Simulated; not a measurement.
# TiO2 (Rutile): deformation potentials from strained cells

Wanted: volume and shear deformation potentials of TiO2 (Rutile), with elastic constants from the same runs. The cell was relaxed beforehand at this level; its volume lies 0.6 % under that of the starting entry.

Program: an electronic-structure code. Level of theory: DFT PBEsol, scalar-relativistic, plane waves, PAW; PAW set soft_1. Results are calculated unless marked as measured.

This is a report of a sequence of runs, with most program output left out.

## 1. The structure

Symmetry: P4_2/mnm, No. 136, tetragonal system. The conventional cell has a = 4.591 Å, b = 4.591 Å, c = 2.939 Å, α = 90.00°, β = 90.00°, γ = 90.00°. Ti has 6 O at 1.94 to 1.98 Å nearest. Nearest to O lie 3 Ti at 1.94 to 1.98 Å. Farther neighbours and most contacts between anions are not listed.

## 2. Tighter thresholds

The runs that follow take small differences, which need a base closer to rest than an ordinary relaxation gives.

The input, input.yaml:

```yaml
crystal:
  lattice:
    - [4.5912977014, 0.0, 0.0]
    - [0.0, 4.5912977014, 0.0]
    - [0.0, 0.0, 2.9392382462]
  atoms:
    - { symbol: Ti, position: [0.0, 0.0, 0.0] }
    - { symbol: Ti, position: [0.5, 0.5, 0.5] }
    - { symbol: O, position: [0.3044008497, 0.3044008497, 0.0] }
    - { symbol: O, position: [0.1955991503, 0.8044008497, 0.5] }
    - { symbol: O, position: [0.6955991503, 0.6955991503, 0.0] }
    - { symbol: O, position: [0.8044008497, 0.1955991503, 0.5] }
kpoints:
  mp_grid: { grid: [6, 6, 8] }
hamiltonian:
  xc: pbesol
  pseudopotentials: { kind: paw, paw: { folder: soft_1 }, xc_functional: pbe }
scf:
  occupations: { method: fixed }
output:
  forces: true
  stress: true
  eigenvalues: true
basis:
  ecutwfc: 600.0
relax:
  adjacent_minimum: "off"
  f_tol: 0.001
  max_steps: 60
  cell: { stress_tol: 0.01 }
```

Run with:

```console
dft run input.yaml --threads 4 --pin off --max-ram 16384MiB --backend cpu --events-out ev --progress --plain --runs-dir out
```

It took 8.8 s on 4 threads of Arm Neoverse V1, shared host; peak memory 0.48 GiB.

Little changed from the start: no atom moved by 0.005 Å and no cell edge by 0.1 %.

This step gave:

- free energy: -7199.6446 eV
- pressure: 0.005350 GPa
- energy per atom: -1199.9408 eV
- volume per atom: 10.33 Å³/atom
- VBM k: 0, 0, 0
- CBM k: 0, 0, 0
- gap on the ground-state mesh: 1.872 eV
- direct gap on the ground-state mesh: 1.872 eV

## 3. Effective masses

The curvature is taken from levels at small steps around each extremum, in 13 directions and at two step lengths.

The input, input.yaml:

```yaml
crystal:
  lattice:
    - [4.591557563, 0.0, 0.0]
    - [0.0, 4.591557563, 0.0]
    - [0.0, 0.0, 2.9390402407]
  atoms:
    - { symbol: Ti, position: [0.0, 0.0, 0.0] }
    - { symbol: Ti, position: [0.5, 0.5, 0.5] }
    - { symbol: O, position: [0.3044241433, 0.3044241433, 0.0] }
    - { symbol: O, position: [0.1955758567, 0.8044241433, 0.5] }
    - { symbol: O, position: [0.6955758567, 0.6955758567, 0.0] }
    - { symbol: O, position: [0.8044241433, 0.1955758567, 0.5] }
kpoints:
  mp_grid: { grid: [6, 6, 8] }
hamiltonian:
  xc: pbesol
  pseudopotentials: { kind: paw, paw: { folder: soft_1 }, xc_functional: pbe }
scf:
  occupations: { method: gaussian, width: 0.01 }
  n_extra_bands: 12
output:
  eigenvalues: true
  eigenstates:
    kpoints:
      - [0.0, 0.0, 0.0]
      - [0.005846153, 0.0, 0.0]
      - [0.0, 0.005846153, 0.0]
      - [0.0, 0.0, 0.003742102]
      - [0.004133854, 0.004133854, 0.0]
      - [0.004133854, -0.004133854, 0.0]
      - [0.004133854, 0.0, 0.002646066]
      - [0.004133854, 0.0, -0.002646066]
      [... 204 more points cut here ...]
basis:
  ecutwfc: 600.0
checkpoint:
  read: start.run
  write: ck
  compress: false
  write_wavefunctions: false
  write_every: 100000
```

It took 7.7 s on 4 threads; peak memory 0.61 GiB; 30 s of CPU time.

Numbers from this step:

```yaml
gap: 1.872 eV
least_direct_gap_at_the_extrema: 1.872 eV
```

Principal masses from central differences at 0.008 and 0.03 1/Å; none where several bands meet, where no mass tensor could be fitted or where the gap at the point is too small for a parabola. Band extrema:

```
      band  point    k1    k2    k3  valleys in the zone  degeneracy  E - E_VBM (eV)  direct gap there (eV)  m1 (m_e)  m2 (m_e)  m3 (m_e)  DOS mass of one valley (m_e)  conductivity mass (m_e)  non-parabolicity (1/eV)
conduction      Γ     0     0     0                    1           1           1.872                  1.872     0.537      1.12      1.12                         0.878                    0.824                        -
conduction      M  -0.5  -0.5     0                    1           2           1.907                  2.978         -         -         -                             -                        -                        -
conduction      R     0  -0.5  -0.5                    2           2           1.912                  2.958         -         -         -                             -                        -                        -
   valence      Γ     0     0     0                    1           1               0                  1.872      2.74      2.74      4.52                          3.24                     3.16                        -
```

The refined gap is 1.872 eV, within a few meV of the value on the ground-state mesh.

## 4. Strained cell: uniform, +0.5 %

Uniform scaling of the cell gives the volume potentials and the stiffness against it.

The cell differs from the one that the last finished run ended in (a 4.592 → 4.615 Å, b 4.592 → 4.615 Å, c 2.939 → 2.954 Å).

The input, input.yaml:

```yaml
crystal:
  lattice:
    - [4.6145153508, 0.0, 0.0]
    - [0.0, 4.6145153508, 0.0]
    - [0.0, 0.0, 2.9537354419]
  atoms:
    - { symbol: Ti, position: [0.0, 0.0, 0.0] }
    - { symbol: Ti, position: [0.5, 0.5, 0.5] }
    - { symbol: O, position: [0.3044241433, 0.3044241433, 0.0] }
    - { symbol: O, position: [0.1955758567, 0.8044241433, 0.5] }
    - { symbol: O, position: [0.6955758567, 0.6955758567, 0.0] }
    - { symbol: O, position: [0.8044241433, 0.1955758567, 0.5] }
kpoints:
  mp_grid: { grid: [4, 4, 6] }
hamiltonian:
  xc: pbesol
  pseudopotentials: { kind: paw, paw: { folder: soft_1 }, xc_functional: pbe }
scf:
  occupations: { method: gaussian, width: 0.01 }
  n_extra_bands: 9
output:
  forces: true
  stress: true
  eigenvalues: true
  eigenstates:
    kpoints:
      - [0.0, 0.0, 0.0]
      - [0.5, 0.5, 0.0]
      - [0.0, 0.5, 0.5]
      - [0.5, 0.0, 0.5]
      - [0.0, 0.0, 0.0]
  write_potential: true
  volumetric_format: npy
basis:
  ecutwfc: 600.0
relax:
  adjacent_minimum: "off"
  f_tol: 0.002
  max_steps: 30
```

The job ended after 4.8 s (4 threads; peak memory 0.44 GiB).

No atom moved by 0.005 Å in the relaxation.

A gap read on the k-mesh alone can miss the band edges.

From the run's Fermi level; bands 1 to 24 are filled. Levels at the listed points:

```
 k1   k2   k3  band 22 (eV)  band 23 (eV)  band 24 (eV)  band 25 (eV)  band 26 (eV)  band 27 (eV)
  0    0    0        -1.357        -1.357       -0.9295        0.9295         1.213         1.495
0.5  0.5    0        -2.192        -1.976        -1.976         0.966         0.966         1.598
  0  0.5  0.5        -2.976        -1.946        -1.946        0.9625        0.9625         2.291
0.5    0  0.5        -2.976        -1.946        -1.946        0.9625        0.9625         2.291
  0    0    0        -1.357        -1.357       -0.9295        0.9295         1.213         1.495
```

The pressure is -3.36 GPa.

## 5. Strained cell: uniform, -0.5 %

The opposite sign, so that central differences cancel the even orders.

The cell differs from the one that the last finished run ended in (a 4.615 → 4.569 Å, b 4.615 → 4.569 Å, c 2.954 → 2.924 Å).

input.yaml, as its differences from that of step 4:

```diff
@@ -2,5 +2,5 @@
   lattice:
-    - [4.6145153508, 0.0, 0.0]
-    - [0.0, 4.6145153508, 0.0]
-    - [0.0, 0.0, 2.9537354419]
+    - [4.5685997752, 0.0, 0.0]
+    - [0.0, 4.5685997752, 0.0]
+    - [0.0, 0.0, 2.9243450395]
   atoms:
```

Run time: 4.8 s. Hardware: 4 threads; peak memory 0.44 GiB.

Hardly anything moved in the relaxation; the energy changed by under 0.2 meV an atom.

From the run's Fermi level; bands 1 to 24 are filled. Levels at the listed points:

```
 k1   k2   k3  band 22 (eV)  band 23 (eV)  band 24 (eV)  band 25 (eV)  band 26 (eV)  band 27 (eV)
  0    0    0        -1.398        -1.398       -0.9425        0.9425         1.218         1.528
0.5  0.5    0        -2.232        -2.036        -2.036        0.9763        0.9763         1.662
  0  0.5  0.5        -3.054        -2.018        -2.018        0.9881        0.9881         2.408
0.5    0  0.5        -3.054        -2.018        -2.018        0.9881        0.9881         2.408
  0    0    0        -1.398        -1.398       -0.9425        0.9425         1.218         1.528
```

The pressure is 3.64 GPa.

## 6. Strained cell: along x, +0.5 %

A stretch along x gives the potentials and stresses for that axis.

The cell differs from the one that the last finished run ended in (a 4.569 → 4.615 Å, b 4.569 → 4.592 Å, c 2.924 → 2.939 Å).

input.yaml, as its differences from that of step 5:

```diff
@@ -2,5 +2,5 @@
   lattice:
-    - [4.5685997752, 0.0, 0.0]
-    - [0.0, 4.5685997752, 0.0]
-    - [0.0, 0.0, 2.9243450395]
+    - [4.6145153508, 0.0, 0.0]
+    - [0.0, 4.591557563, 0.0]
+    - [0.0, 0.0, 2.9390402407]
   atoms:
```

Elapsed: 6.6 s, on 4 threads; peak memory 0.46 GiB.

The steps of the relaxation:

```
step  energy less that of the first step (eV)  largest force component (eV/Å)
   1                                   0.0000                          0.0230
   2                                  -0.0001                          0.0144
   3                                  -0.0002                          0.0001
   4                                  -0.0002                          0.0001
```

The run keeps the 8 symmetry operations that it works with, so distortions that break them were not tested.

Final coordinates:

```cif
data_structure
_symmetry_space_group_name_H-M 'P 1'
_symmetry_Int_Tables_number 1
_cell_length_a 4.6145
_cell_length_b 4.5916
_cell_length_c 2.9390
_cell_angle_alpha 90.000
_cell_angle_beta 90.000
_cell_angle_gamma 90.000
_cell_volume 62.27
loop_
_atom_site_label
_atom_site_type_symbol
_atom_site_fract_x
_atom_site_fract_y
_atom_site_fract_z
_atom_site_occupancy
Ti1 Ti 0.00000 0.00000 0.00000 1
Ti2 Ti 0.50000 0.50000 0.50000 1
O3 O 0.30565 0.30355 0.00000 1
O4 O 0.19435 0.80355 0.50000 1
O5 O 0.69435 0.69645 0.00000 1
O6 O 0.80565 0.19645 0.50000 1
```

From the run's Fermi level; bands 1 to 24 are filled. Levels at the listed points:

```
 k1   k2   k3  band 22 (eV)  band 23 (eV)  band 24 (eV)  band 25 (eV)  band 26 (eV)  band 27 (eV)
  0    0    0        -1.379        -1.362       -0.9361        0.9361         1.212         1.519
0.5  0.5    0        -2.191        -1.997        -1.997        0.9694        0.9694         1.631
  0  0.5  0.5        -3.003        -1.949        -1.949        0.9818        0.9818         2.353
0.5    0  0.5        -2.998        -1.986        -1.986         0.969         0.969         2.353
  0    0    0        -1.379        -1.362       -0.9361        0.9361         1.212         1.519
```

First to last step the energy falls by 0.000 eV; the largest move, 0.007 Å, is that of O6 and 3 other atoms alike.

## 7. Strained cell: along x, -0.5 %

The same strain reversed: the difference of the two runs gives the linear term.

The cell differs from the one that the last finished run ended in (a 4.615 → 4.569 Å).

input.yaml, as its differences from that of step 6:

```diff
@@ -2,3 +2,3 @@
   lattice:
-    - [4.6145153508, 0.0, 0.0]
+    - [4.5685997752, 0.0, 0.0]
     - [0.0, 4.591557563, 0.0]
```

Elapsed: 5.9 s, on 4 threads; peak memory 0.46 GiB; 22 s of CPU time.

Step by step:

```
step  energy less that of the first step (eV)  largest force component (eV/Å)
   1                                   0.0000                          0.0223
   2                                  -0.0001                          0.0142
   3                                  -0.0002                          0.0002
```

Forces are held to the 8 operations that the run works with; a distortion that breaks them can't arise in this run.

The relaxed structure:

```
Ti O
1.0
     4.56860    0.00000    0.00000
     0.00000    4.59156    0.00000
     0.00000    0.00000    2.93904
Ti O
2 4
Direct
  0.00000 0.00000 0.00000
  0.50000 0.50000 0.50000
  0.30304 0.30546 0.00000
  0.19696 0.80546 0.50000
  0.69696 0.69454 0.00000
  0.80304 0.19454 0.50000
```

From the run's Fermi level; bands 1 to 24 are filled. Levels at the listed points:

```
 k1   k2   k3  band 22 (eV)  band 23 (eV)  band 24 (eV)  band 25 (eV)  band 26 (eV)  band 27 (eV)
  0    0    0        -1.392        -1.375       -0.9369        0.9369         1.218         1.504
0.5  0.5    0        -2.233        -2.015        -2.015        0.9729        0.9729         1.629
  0  0.5  0.5        -3.024        -2.015        -2.015        0.9685        0.9685         2.345
0.5    0  0.5        -3.032        -1.977        -1.977        0.9829        0.9829         2.345
  0    0    0        -1.392        -1.375       -0.9369        0.9369         1.218         1.504
```

## 8. Strained cell: along z, +0.5 %

A stretch along z gives the potentials and stresses for that axis.

The cell differs from the one that the last finished run ended in (a 4.569 → 4.592 Å, c 2.939 → 2.954 Å).

input.yaml, as its differences from that of step 7:

```diff
@@ -2,5 +2,5 @@
   lattice:
-    - [4.5685997752, 0.0, 0.0]
+    - [4.591557563, 0.0, 0.0]
     - [0.0, 4.591557563, 0.0]
-    - [0.0, 0.0, 2.9390402407]
+    - [0.0, 0.0, 2.9537354419]
   atoms:
```

Run time: 3.9 s. Hardware: 4 threads; peak memory 0.44 GiB.

From the run's Fermi level; bands 1 to 24 are filled. Levels at the listed points:

```
 k1   k2   k3  band 22 (eV)  band 23 (eV)  band 24 (eV)  band 25 (eV)  band 26 (eV)  band 27 (eV)
  0    0    0        -1.371        -1.371       -0.9296        0.9296         1.217          1.48
0.5  0.5    0        -2.233        -1.994        -1.994        0.9687        0.9687         1.596
  0  0.5  0.5        -3.002        -1.974        -1.974        0.9627        0.9627         2.283
0.5    0  0.5        -3.002        -1.974        -1.974        0.9627        0.9627         2.283
  0    0    0        -1.371        -1.371       -0.9296        0.9296         1.217          1.48
```

[end of part 1 of 2]

[Launcher and loader lines and one remark on files are left out of these logs.]

[Logs are printed without paths, hosts, clocks, repeated set-up lines and the standing remarks that a program may print on its own settings, such as how far it seeks lower states.]

[Hosts, paths, dates, database ids (printed as entryN), source tags and the programs' standing remarks are cut or masked in the printed files.]
